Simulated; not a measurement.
## YPO4 (I4_1/amd): H_i (4-fold void), q = +1

Aim: the structure, spin and electronic states of H_i (4-fold void) in YPO4 (I4_1/amd) with charge +1. The model is a cell of 48 host atoms with 1 H put in.

Main program and level: unnamed code; plane-wave PAW DFT, r2SCAN; relaxation and single points of a defect supercell at fixed charge in a uniform background.

### 1. Starting point

The cell holds 49 atoms: 8 Y, 8 P, 32 O and 1 H. Its edges and angles: a = 9.163 Å, b = 9.163 Å, c = 9.764 Å, α = 57.8°, β = 57.8°, γ = 64.4°. It derives from YPO4 (space group I4_1/amd). Nearest the centre at fractional (0.839, 0.286, 0.911): H49 at 0.00 Å, O40 at 1.95 Å, O17 at 1.95 Å, O35 at 1.95 Å, O28 at 1.95 Å, Y8 at 2.32 Å, Y1 at 2.32 Å, O44 at 2.76 Å. The cell carries charge +1.

Structure file:

```xyz
49
Lattice="0.0000 6.9044 6.0248 6.9044 0.0000 6.0248 6.9044 6.9044 0.0000" Properties=species:S:1:pos:R:3 pbc="T T T"
Y     0.0000    0.0000    0.0000
Y     3.4522    3.4522    3.0124
Y     6.9044    6.9044    6.0248
Y    10.3567   10.3567    9.0372
Y    10.3567    6.9044    4.5186
Y     6.9044    3.4522    7.5310
Y     3.4522    6.9044    4.5186
Y     6.9044   10.3567    7.5310
P     6.9044    3.4522    4.5186
P    10.3567    6.9044    7.5310
P     6.9044   10.3567    4.5186
P     3.4522    6.9044    7.5310
P     3.4522    3.4522    0.0000
P     6.9044    6.9044    3.0124
P     3.4522    3.4522    6.0248
P     6.9044    6.9044    9.0372
O     6.9044    5.6986    2.0527
O    10.3567    9.1508    5.0651
O     6.9044    5.6986    8.0775
O     3.4522    9.1508    5.0651
O    11.5625    6.9044    6.5713
O     1.2058    3.4522    3.5589
O     4.6581    6.9044    6.5713
O     8.1103   10.3567    9.5837
O     5.6986    3.4522    3.5589
O     9.1508    6.9044    6.5713
O    12.6030   10.3567    9.5837
O     2.2464    6.9044    6.5713
O    10.3567    4.6581    5.0651
O     6.9044    8.1103    2.0527
O     3.4522    4.6581    5.0651
O     6.9044    8.1103    8.0775
O     9.1508    3.4522    6.9845
O     5.6986    6.9044    3.9721
O     9.1508   10.3567    6.9845
O     5.6986    6.9044    9.9969
O     3.4522    1.2058    2.4659
O     6.9044    4.6581    5.4783
O    10.3567    8.1103    8.4907
O     6.9044   11.5625    5.4783
O     6.9044    2.2464    5.4783
O     3.4522    5.6986    2.4659
O     6.9044    9.1508    5.4783
O    10.3567   12.6030    8.4907
O     8.1103    6.9044    3.9721
O     4.6581    3.4522    6.9845
O     8.1103    6.9044    9.9969
O     4.6581   10.3567    6.9845
H     8.2613   12.0828    6.7779
```

Screening for the image-charge correction: ε∞ = (3.21, 3.21, 3.63), ε0 = (8.66, 8.66, 9.87), from a response run on this crystal (DFPT, PBEsol) at that run's own cell.

The cell's shortest repeat is 9.2 Å.

### 2. Geometry, r2SCAN

Random displacements of about 0.05 Å break the site symmetry at the start, so that the relaxation can reach a distorted minimum if there is one. Forces are taken at the zone centre alone. The cell holds 1 electron fewer than the neutral one, with a uniform background that keeps it neutral on the whole.

The input, qp1.relax_smeared/input.yaml:

```yaml
crystal:
  lattice:
    - [0.0, 6.90443984, 6.02479519]
    - [6.90443984, 0.0, 6.02479519]
    - [6.90443984, 6.90443984, 0.0]
  atoms:
    - { symbol: "Y", position: [0.0, 0.0, 0.0] }
    - { symbol: "Y", position: [0.25, 0.25, 0.25] }
    - { symbol: "Y", position: [0.5, 0.5, 0.5] }
    - { symbol: "Y", position: [0.75, 0.75, 0.75] }
    - { symbol: "Y", position: [0.125, 0.625, 0.875] }
    - { symbol: "Y", position: [0.375, 0.875, 0.125] }
    - { symbol: "Y", position: [0.625, 0.125, 0.375] }
    - { symbol: "Y", position: [0.875, 0.375, 0.625] }
    - { symbol: P, position: [0.125, 0.625, 0.375] }
    - { symbol: P, position: [0.375, 0.875, 0.625] }
    - { symbol: P, position: [0.625, 0.125, 0.875] }
    - { symbol: P, position: [0.875, 0.375, 0.125] }
    - { symbol: P, position: [0.0, 0.0, 0.5] }
    - { symbol: P, position: [0.25, 0.25, 0.75] }
    - { symbol: P, position: [0.5, 0.5, 0.0] }
    - { symbol: P, position: [0.75, 0.75, 0.25] }
    - { symbol: O, position: [0.08302918, 0.25767667, 0.74232333] }
    - { symbol: O, position: [0.33302918, 0.50767667, 0.99232333] }
    - { symbol: O, position: [0.58302918, 0.75767667, 0.24232333] }
    - { symbol: O, position: [0.83302918, 0.00767667, 0.49232333] }
    - { symbol: O, position: [0.20802918, 0.88267667, 0.79197082] }
    - { symbol: O, position: [0.45802918, 0.13267667, 0.04197082] }
    - { symbol: O, position: [0.70802918, 0.38267667, 0.29197082] }
    - { symbol: O, position: [0.95802918, 0.63267667, 0.54197082] }
    - { symbol: O, position: [0.13267667, 0.45802918, 0.36732333] }
    - { symbol: O, position: [0.38267667, 0.70802918, 0.61732333] }
    - { symbol: O, position: [0.63267667, 0.95802918, 0.86732333] }
    - { symbol: O, position: [0.88267667, 0.20802918, 0.11732333] }
    - { symbol: O, position: [0.00767667, 0.83302918, 0.66697082] }
    - { symbol: O, position: [0.25767667, 0.08302918, 0.91697082] }
    - { symbol: O, position: [0.50767667, 0.33302918, 0.16697082] }
    - { symbol: O, position: [0.75767667, 0.58302918, 0.41697082] }
    - { symbol: O, position: [0.16697082, 0.99232333, 0.33302918] }
    - { symbol: O, position: [0.41697082, 0.24232333, 0.58302918] }
    - { symbol: O, position: [0.66697082, 0.49232333, 0.83302918] }
    - { symbol: O, position: [0.91697082, 0.74232333, 0.08302918] }
    - { symbol: O, position: [0.04197082, 0.36732333, 0.13267667] }
    - { symbol: O, position: [0.29197082, 0.61732333, 0.38267667] }
    - { symbol: O, position: [0.54197082, 0.86732333, 0.63267667] }
    - { symbol: O, position: [0.79197082, 0.11732333, 0.88267667] }
    - { symbol: O, position: [0.11732333, 0.79197082, 0.20802918] }
    - { symbol: O, position: [0.36732333, 0.04197082, 0.45802918] }
    - { symbol: O, position: [0.61732333, 0.29197082, 0.70802918] }
    - { symbol: O, position: [0.86732333, 0.54197082, 0.95802918] }
    - { symbol: O, position: [0.24232333, 0.41697082, 0.75767667] }
    - { symbol: O, position: [0.49232333, 0.66697082, 0.00767667] }
    - { symbol: O, position: [0.74232333, 0.91697082, 0.25767667] }
    - { symbol: O, position: [0.99232333, 0.16697082, 0.50767667] }
  supercell: [1, 1, 1]
  defects:
    - { interstitial: { symbol: H, position: [0.839241, 0.285759, 0.910759] } }
total_charge: 1
basis:
  ecutwfc: 500
  xc_grid: 2
hamiltonian:
  xc: r2scan
kpoints:
  mp_grid: { grid: [1, 1, 1] }
scf:
  occupations: { method: fermi_dirac, width: 0.01 }
  max_iter: 80
output:
  forces: true
  charged_corrections: { epsilon: [3.21, 3.21, 3.63], static_epsilon: [8.66, 8.66, 9.87] }
relax:
  f_tol: 0.01
  max_steps: 80
  random_displacement: { amplitude: 0.05, seed: 7 }
checkpoint:
  write: "../qp1.relax_smeared.run"
  compress: false
  write_wavefunctions: true
  write_every: 100000
```

Started as:

```
dft run input.yaml --threads 4 --pin off --max-ram 7536MiB --backend cpu --events-out ev --progress --plain --runs-dir out
```

Numbers of over 12 decimals in the logs are rounded to 6 here.

The log of the run:

```text
[... repeated set-up lines and file paths are left out, and long positions are rounded to six places ...]
Engine: dft, x86_64-unknown-linux-gnu
Pseudopotentials: kind: paw
Pseudopotential: Y, paw, valence charge 11, recommended cutoff 500 eV (meta_gga), Y.paw
Pseudopotential: P, paw, valence charge 5, recommended cutoff 500 eV (meta_gga), P.paw
Pseudopotential: O, paw, valence charge 6, recommended cutoff 500 eV (meta_gga), O.paw
Pseudopotential: H, paw, valence charge 1, recommended cutoff 500 eV (meta_gga), H.paw
Functional definition: r2SCAN
  parameter k0 = 0.174
  parameter k1 = 0.065
  parameter a1 = 4.9479
  exchange = r2scan_x(k0 = k0, k1 = k1, a1 = a1)
  correlation = r2scan_c
Crystal: 49 atoms, lattice volume = 574.420 Å³
Basis set: ecut = 500 eV, 14653 PW (Γ), exchange–correlation on 144×144×144 points (8 copies of the dense FFT grid, shifted against one another)
Bands: 209, of which v1, the nominal top of the filled ones, is band 160 counted from 1 (159 counted from 0)
Symmetry: 1 space group operations
k-points: 1
Non-local potential: Y, projectors of the file, l = 0: 3, l = 1: 2, l = 2: 2, l = 3: 1
Non-local potential: P, projectors of the file, l = 0: 2, l = 1: 2, l = 2: 2
Non-local potential: O, projectors of the file, l = 0: 2, l = 1: 2, l = 2: 1
Non-local potential: H, projectors of the file, l = 0: 2, l = 1: 1
PAW form: soft (Blöchl's): semilocal exchange-correlation on the pseudo side does not see the compensation charge
PAW frozen core: Y, regenerated for the run's functional (the file was generated under x = pbe(κ = 0.804, μ = 0.219515), c = pbe(β = 0.066725))
PAW frozen core: P, regenerated for the run's functional (the file was generated under x = pbe(κ = 0.804, μ = 0.219515), c = pbe(β = 0.066725))
PAW frozen core: O, regenerated for the run's functional (the file was generated under x = pbe(κ = 0.804, μ = 0.219515), c = pbe(β = 0.066725))
PAW one-centre angular grid: Y, 590 points (default); XC on 160 Gauss nodes
PAW one-centre angular grid: P, 302 points (default); XC on 160 Gauss nodes
PAW one-centre angular grid: O, 302 points (default); XC on 160 Gauss nodes
PAW one-centre angular grid: H, 302 points (default); XC on 160 Gauss nodes
Initial density: superposition of atomic densities (neutral atoms scaled as one to the charged cell's electrons: chi_scale 0, normalization atom), corrected by the library's trained network
Initial wavefunctions: pseudopotential atomic-orbital guess
Functional: x = r2scan, c = r2scan; τ floored in thin density (d = 2e-4 eV/Å³)
SCF iter   1: F=—  HF=-55240.043923 eV  |F-HF|=—  |Δ(HF+E_count)|=         —  Δρ=1.73e-2  dr2=2.52e0  dr2_τ=4.29e0  ethr=1.77e-3  ⟨swp⟩=7.0  Hψ=943  notcnv=0  defer=27
preconditioner: auto → Resta (q_TF=auto, 2.475 Å⁻¹)  ε∞=3.3  [insulator: Δε(μ)=3.077 eV  Ē_g=17.855 eV  σ=0.010 eV  W_gap=1.00  n_scr=152 (ndim 8)  ℏωp=27.0 eV  f_vac=0.035  D(μ)=0.00/eV (n_scr^D=0)  ε∞_Penn≈3.3]
SCF iter   2: F=—  HF=-55240.560367 eV  |F-HF|=—  |Δ(HF+E_count)|=   5.16e-1  Δρ=7.70e-3  dr2=3.49e-1  dr2_τ=3.20e-2  ethr=7.86e-4  ⟨swp⟩=4.0  Hψ=399  notcnv=0  defer=42
SCF iter   3: F=—  HF=-55240.496175 eV  |F-HF|=—  |Δ(HF+E_count)|=   6.42e-2  Δρ=2.51e-3  dr2=3.20e-2  dr2_τ=3.40e-3  ethr=1.09e-4  ⟨swp⟩=4.0  Hψ=274  notcnv=0  defer=42
SCF iter   4: F=—  HF=-55240.492766 eV  |F-HF|=—  |Δ(HF+E_count)|=   3.41e-3  Δρ=8.97e-4  dr2=3.16e-3  dr2_τ=4.67e-4  ethr=1.00e-5  ⟨swp⟩=3.0  Hψ=351  notcnv=0  defer=42
SCF iter   5: F=—  HF=-55240.493241 eV  |F-HF|=—  |Δ(HF+E_count)|=   4.75e-4  Δρ=3.97e-4  dr2=7.50e-4  dr2_τ=1.14e-4  ethr=9.87e-7  ⟨swp⟩=2.0  Hψ=326  notcnv=0  defer=42
SCF iter   6: F=—  HF=-55240.493371 eV  |F-HF|=—  |Δ(HF+E_count)|=   1.30e-4  Δρ=1.21e-4  dr2=6.80e-5  dr2_τ=8.84e-6  ethr=2.34e-7  ⟨swp⟩=2.0  Hψ=318  notcnv=0  defer=42
SCF iter   7: F=—  HF=-55240.493387 eV  |F-HF|=—  |Δ(HF+E_count)|=   1.59e-5  Δρ=5.19e-5  dr2=1.31e-5  dr2_τ=1.75e-6  ethr=2.12e-8  ⟨swp⟩=2.0  Hψ=317  notcnv=0  defer=42
SCF iter   8: F=-55240.493386 eV  HF=-55240.493386 eV  |F-HF|=1.05e-7  |Δ(HF+E_count)|=   3.32e-7  Δρ=1.47e-5  dr2=1.19e-6  dr2_τ=1.30e-7  ethr=7.81e-10  ⟨swp⟩=3.0  Hψ=767  notcnv=0
SCF 1 converged in 8 iterations: F = -55240.493386 eV  dr2 = 1.19e-6
  greatest PAW one-centre occupation: 0.996 electrons in one spin orbital (limit 2), on the Y atom at site 4 (counted from 0), in its partial waves of l = 0
relax step   1: F+E_penalty+E_count = -55240.49338612 eV  Δ(F+E_penalty+E_count) = +0.000e0 eV  max|allowed force component| = 4.779e0 eV/Å  Δτ_max = 0.0000 Å  (8 SCF iters, dr2 threshold 2.50e-6 eV, accepted)
[... the SCF cycles and remarks between the steps are left out from here to the last step ...]
relax step   2: F+E_penalty+E_count = -55242.60726524 eV  Δ(F+E_penalty+E_count) = -2.114e0 eV  max|allowed force component| = 2.880e0 eV/Å  Δτ_max = 0.1997 Å  (6 SCF iters, dr2 threshold 1.00e-4 eV, accepted)
relax step   3: F+E_penalty+E_count = -55243.83467677 eV  Δ(F+E_penalty+E_count) = -1.227e0 eV  max|allowed force component| = 1.767e0 eV/Å  Δτ_max = 0.1963 Å  (6 SCF iters, dr2 threshold 1.00e-4 eV, accepted)
relax step   4: F+E_penalty+E_count = -55244.70088499 eV  Δ(F+E_penalty+E_count) = -8.662e-1 eV  max|allowed force component| = 1.787e0 eV/Å  Δτ_max = 0.1956 Å  (6 SCF iters, dr2 threshold 1.00e-4 eV, accepted)
relax step   5: F+E_penalty+E_count = -55245.23854810 eV  Δ(F+E_penalty+E_count) = -5.377e-1 eV  max|allowed force component| = 9.954e-1 eV/Å  Δτ_max = 0.1952 Å  (6 SCF iters, dr2 threshold 1.00e-4 eV, accepted)
relax step   6: F+E_penalty+E_count = -55245.52880093 eV  Δ(F+E_penalty+E_count) = -2.903e-1 eV  max|allowed force component| = 5.408e-1 eV/Å  Δτ_max = 0.2000 Å  (6 SCF iters, dr2 threshold 1.00e-4 eV, accepted)
relax step   7: F+E_penalty+E_count = -55245.56773635 eV  Δ(F+E_penalty+E_count) = -3.894e-2 eV  max|allowed force component| = 6.729e-1 eV/Å  Δτ_max = 0.0966 Å  (6 SCF iters, dr2 threshold 8.63e-5 eV, accepted)
relax step   8: F+E_penalty+E_count = -55245.58628245 eV  Δ(F+E_penalty+E_count) = -1.855e-2 eV  max|allowed force component| = 2.002e-1 eV/Å  Δτ_max = 0.1027 Å  (5 SCF iters, dr2 threshold 1.00e-4 eV, accepted)
relax step   9: F+E_penalty+E_count = -55245.59552786 eV  Δ(F+E_penalty+E_count) = -9.245e-3 eV  max|allowed force component| = 6.914e-2 eV/Å  Δτ_max = 0.0547 Å  (5 SCF iters, dr2 threshold 3.55e-6 eV, accepted)
relax step  10: F+E_penalty+E_count = -55245.59623095 eV  Δ(F+E_penalty+E_count) = -7.031e-4 eV  max|allowed force component| = 2.298e-2 eV/Å  Δτ_max = 0.0052 Å  (5 SCF iters, dr2 threshold 4.23e-7 eV, accepted)
relax step  11: F+E_penalty+E_count = -55245.59641328 eV  Δ(F+E_penalty+E_count) = -1.823e-4 eV  max|allowed force component| = 6.987e-2 eV/Å  Δτ_max = 0.0106 Å  (6 SCF iters, accepted)
relax step  12: F+E_penalty+E_count = -55245.59653262 eV  Δ(F+E_penalty+E_count) = -1.193e-4 eV  max|allowed force component| = 9.841e-3 eV/Å  Δτ_max = 0.0046 Å  (4 SCF iters, dr2 threshold 5.39e-7 eV, accepted)
iter 1 solved again at ethr=3.83e-11 eV; its pass at ethr=3.10e-3 eV (dr2=1.23e-7 eV) is discarded
SCF iter   1: F=—  HF=-55245.596533 eV  |F-HF|=—  |Δ(HF+E_count)|=         —  Δρ=6.39e-6  dr2=1.23e-7  dr2_τ=2.01e-8  ethr=3.83e-11  ⟨swp⟩=2.0  Hψ=584  notcnv=0  defer=43
SCF iter   2: F=-55245.596533 eV  HF=-55245.596533 eV  |F-HF|=2.02e-8  |Δ(HF+E_count)|=   6.09e-8  Δρ=3.34e-6  dr2=3.65e-8  dr2_τ=3.61e-9  ethr=3.13e-11  ⟨swp⟩=2.0  Hψ=638  notcnv=0
SCF 13 converged in 2 iterations: F = -55245.596533 eV  dr2 = 3.65e-8
relax step  13: F+E_penalty+E_count = -55245.59653265 eV  Δ(F+E_penalty+E_count) = -2.210e-8 eV  max|allowed force component| = 9.787e-3 eV/Å  Δτ_max = 0.0000 Å  (2 SCF iters, accepted)
NSCF: frozen V_eff on 1 k-points
the band table was solved once a step of the walk had ended and its energy, with any forces and stress, was formed, with the checks that follow a solve (1008 applications of the Hamiltonian). They found nothing against the state; [...]
iter 1 solved again at ethr=1.14e-11 eV; its pass at ethr=3.10e-3 eV (dr2=3.65e-8 eV) is discarded
SCF iter   1: F=—  HF=-55245.596533 eV  |F-HF|=—  |Δ(HF+E_count)|=         —  Δρ=3.34e-6  dr2=3.65e-8  dr2_τ=3.61e-9  ethr=1.14e-11  ⟨swp⟩=1.0  Hψ=583  notcnv=0
SCF iter   2: F=-55245.596533 eV  HF=-55245.596533 eV  |F-HF|=9.07e-9  |Δ(HF+E_count)|=   1.48e-8  Δρ=1.89e-6  dr2=1.36e-8  dr2_τ=1.05e-9  ethr=1.14e-11  ⟨swp⟩=3.0  Hψ=467  notcnv=0
SCF 14 converged in 2 iterations: F = -55245.596533 eV  dr2 = 1.36e-8
NSCF: frozen V_eff on 1 k-points
the band table was solved once a step of the walk had ended and its energy, with any forces and stress, was formed, with the checks that follow a solve (744 applications of the Hamiltonian). They found nothing against the state; [...]
SCF converged after 2 iterations
Free energy (F): -55245.596533 eV
Harris-Foulkes:  -55245.596533 eV  (|F-HF|=9.07e-9)
Internal energy: -55245.596533 eV  (E = F + TS)
E sigma→0 (E₀):  -55245.596533 eV
Fermi energy:    9.686334 eV
--- Per-component energies (eV) ---
  E_band       = -1443.304474
  E_kinetic    = 8802.212377
  E_local      = -17047.562535  (includes V_loc(G=0)·N_el)
  E_nonlocal   = 2147.081883
  E_hartree    = 5863.606565
  E_xc         = -4209.860147
  E_vxc        = -5760.001166  (∫ρ·V_xc dr)
  E_paw        = -32473.451025  (= ΣΔE_a)
  E_vpaw       = -1661.805125  (= ΣTr[D̂ρ^β])
  E_aug_tail   = 0.032437  (compensation charges beyond the density's cutoff)
  E_vtau       = 349.524583  (kinetic-family band-sum trace: ∫τ·v_τ [+ j·A + Jᵃ·Aᵃ] dr)
  E_ewald      = -18324.675613
  E_core_change = -2.980474  (= ΣΔE_core)
  E_smearing   = -0.000000  (= −TS)
  E_closure    = 0.000000  (closes the sum)
  E_deformation_potential = 16.351435  (in the stress; not in F)
  Σ components = -55245.596533   (vs F -55245.596533, Δ=0.00e0)
--- Forces (eV/Å), atoms counted from 1 ---
  atom   1  Y     -0.00243612     0.00124328    -0.00014410
  atom   2  Y      0.00177221    -0.00008367    -0.00103703
  [... 5 atoms left out ...]
  atom   8  Y      0.00331153     0.00127393    -0.00086454
  [... 6 atoms left out ...]
  atom  15  P      0.00492839     0.00082491    -0.00070852
  [... 1 atom left out ...]
  atom  17  O     -0.00360776     0.00103412    -0.00002099
  [... 10 atoms left out ...]
  atom  28  O     -0.00015837    -0.00668175     0.00975531
  [... 2 atoms left out ...]
  atom  31  O     -0.00337242     0.00267345     0.00252271
  [... 3 atoms left out ...]
  atom  35  O     -0.00354552    -0.00035705    -0.00007326
  [... 4 atoms left out ...]
  atom  40  O     -0.00040507     0.00054748     0.00009956
  [... 3 atoms left out ...]
  atom  44  O      0.00144131     0.00042935     0.00254163
  [... 4 atoms left out ...]
  atom  49  H     -0.00178604     0.00348592    -0.00697242
  max |Σ_I F_I| component: 7.20e-4 eV/Å
--- Charged-cell corrections in eV (Makov–Payne, q = +1.000 e, ε = [8.660, 8.660, 9.870]) ---
  F (periodic)     = -55245.596533  (uncorrected; the corrections below are reported, never added to it)
  E_corr1          = +0.276523  (monopole, q²α_M/2ε̄L, of the cell on which ε is isotropic)
  F Makov-Payne    = -55245.320009  (F + E_corr1; no measured alignment; for a localised charge, not one spread in a band: unchecked)
  no potential alignment in this run, which stands beside a crystal: run the host's input off dft write-host-input, and read the two finished runs by dft place-levels (neither reads a slab, a wire or a sheet, whose cell leaves a vacuum)
--- Band table (eV) ---
  k-point 0: bands = ["-34.8652", "-34.7633", "-34.7300", "-34.6427", [... 201 left out ...] "16.9220", "16.9714", "17.0259", "17.0759"]
--- Relaxed structure (13 steps of the walk, 13 accepted, 0 SCFs on fresh bases) ---
  F+E_penalty+E_count = -55245.59653265 eV   max|allowed force component| = 9.787e-3 eV/Å
  atoms:
    - { symbol: Y, position: [0.008890, -0.013990, -0.004224] }
    - { symbol: Y, position: [0.251014, 0.248755, 0.247990] }
    [... 5 atoms left out ...]
    - { symbol: Y, position: [0.877307, 0.373265, 0.620358] }
    [... 6 atoms left out ...]
    - { symbol: P, position: [0.499158, 0.499395, 0.001784] }
    [... 1 atom left out ...]
    - { symbol: O, position: [0.082493, 0.252799, 0.742527] }
    [... 10 atoms left out ...]
    - { symbol: O, position: [0.862930, 0.242054, 0.083812] }
    [... 2 atoms left out ...]
    - { symbol: O, position: [0.501479, 0.336115, 0.173464] }
    [... 3 atoms left out ...]
    - { symbol: O, position: [0.679611, 0.477381, 0.847783] }
    [... 4 atoms left out ...]
    - { symbol: O, position: [0.795352, 0.114379, 0.880946] }
    [... 3 atoms left out ...]
    - { symbol: O, position: [0.855990, 0.562047, 0.962463] }
    [... 4 atoms left out ...]
    - { symbol: H, position: [0.807068, 0.308595, 0.997455] }
```

Wall time 46 s (4 threads of Intel Xeon Platinum 8488C (Sapphire Rapids), shared host); peak memory 1.1 GiB.

Step by step:

```tsv
step	energy less that of the first step (eV)	largest force component (eV/Å)
1	0.0000	4.7786
2	-2.1139	2.8796
3	-3.3413	1.7669
4	-4.2075	1.7868
5	-4.7452	0.9954
6	-5.0354	0.5408
7	-5.0743	0.6729
8	-5.0929	0.2002
9	-5.1021	0.0691
10	-5.1028	0.0230
11	-5.1030	0.0699
12	-5.1031	0.0098
13	-5.1031	0.0098
```

The atoms that moved most (Å, from the sites as typed, ahead of the random displacement, the mean shift of all atoms taken out):

```tsv
atom	dx	dy	dz	length
H49	0.752	0.383	-0.053	0.846
O28	0.000	-0.361	0.089	0.372
O35	-0.005	0.196	-0.011	0.196
O44	0.165	-0.041	0.056	0.179
P12	0.117	-0.061	0.073	0.151
Y1	-0.130	0.039	-0.028	0.138
O37	-0.093	-0.033	-0.044	0.108
O20	-0.082	-0.053	0.036	0.104
```

The largest force component ends at 0.0098 eV/Å, within the tolerance of 0.01 eV/Å. The energy fell by 5.10 eV, counted from the randomly displaced start.

Neighbours of H49 at the end:

```tsv
atom	distance (Å)
O28	0.994
O35	1.934
P12	2.133
O31	2.363
O44	2.367
O17	2.525
P15	2.590
O40	2.632
```

Among the atoms that came to bonding distance: O28–H49 0.99 Å (from 1.95).

(Continued in part 2 of 2.)

[Logs are printed without paths, hosts, clocks, repeated set-up lines and the standing remarks that a program may print on its own settings, such as how far it seeks lower states.]

[Hosts, paths, dates, database ids (printed as entryN), source tags and the programs' standing remarks are cut or masked in the printed files.]

[A defect's name tells the site on which it was built; relaxed atoms can leave that site.]

[For some hosts the program warned that the k-mesh of the response run may be too coarse for force constants and the static dielectric constant; such warnings are not shown here.]
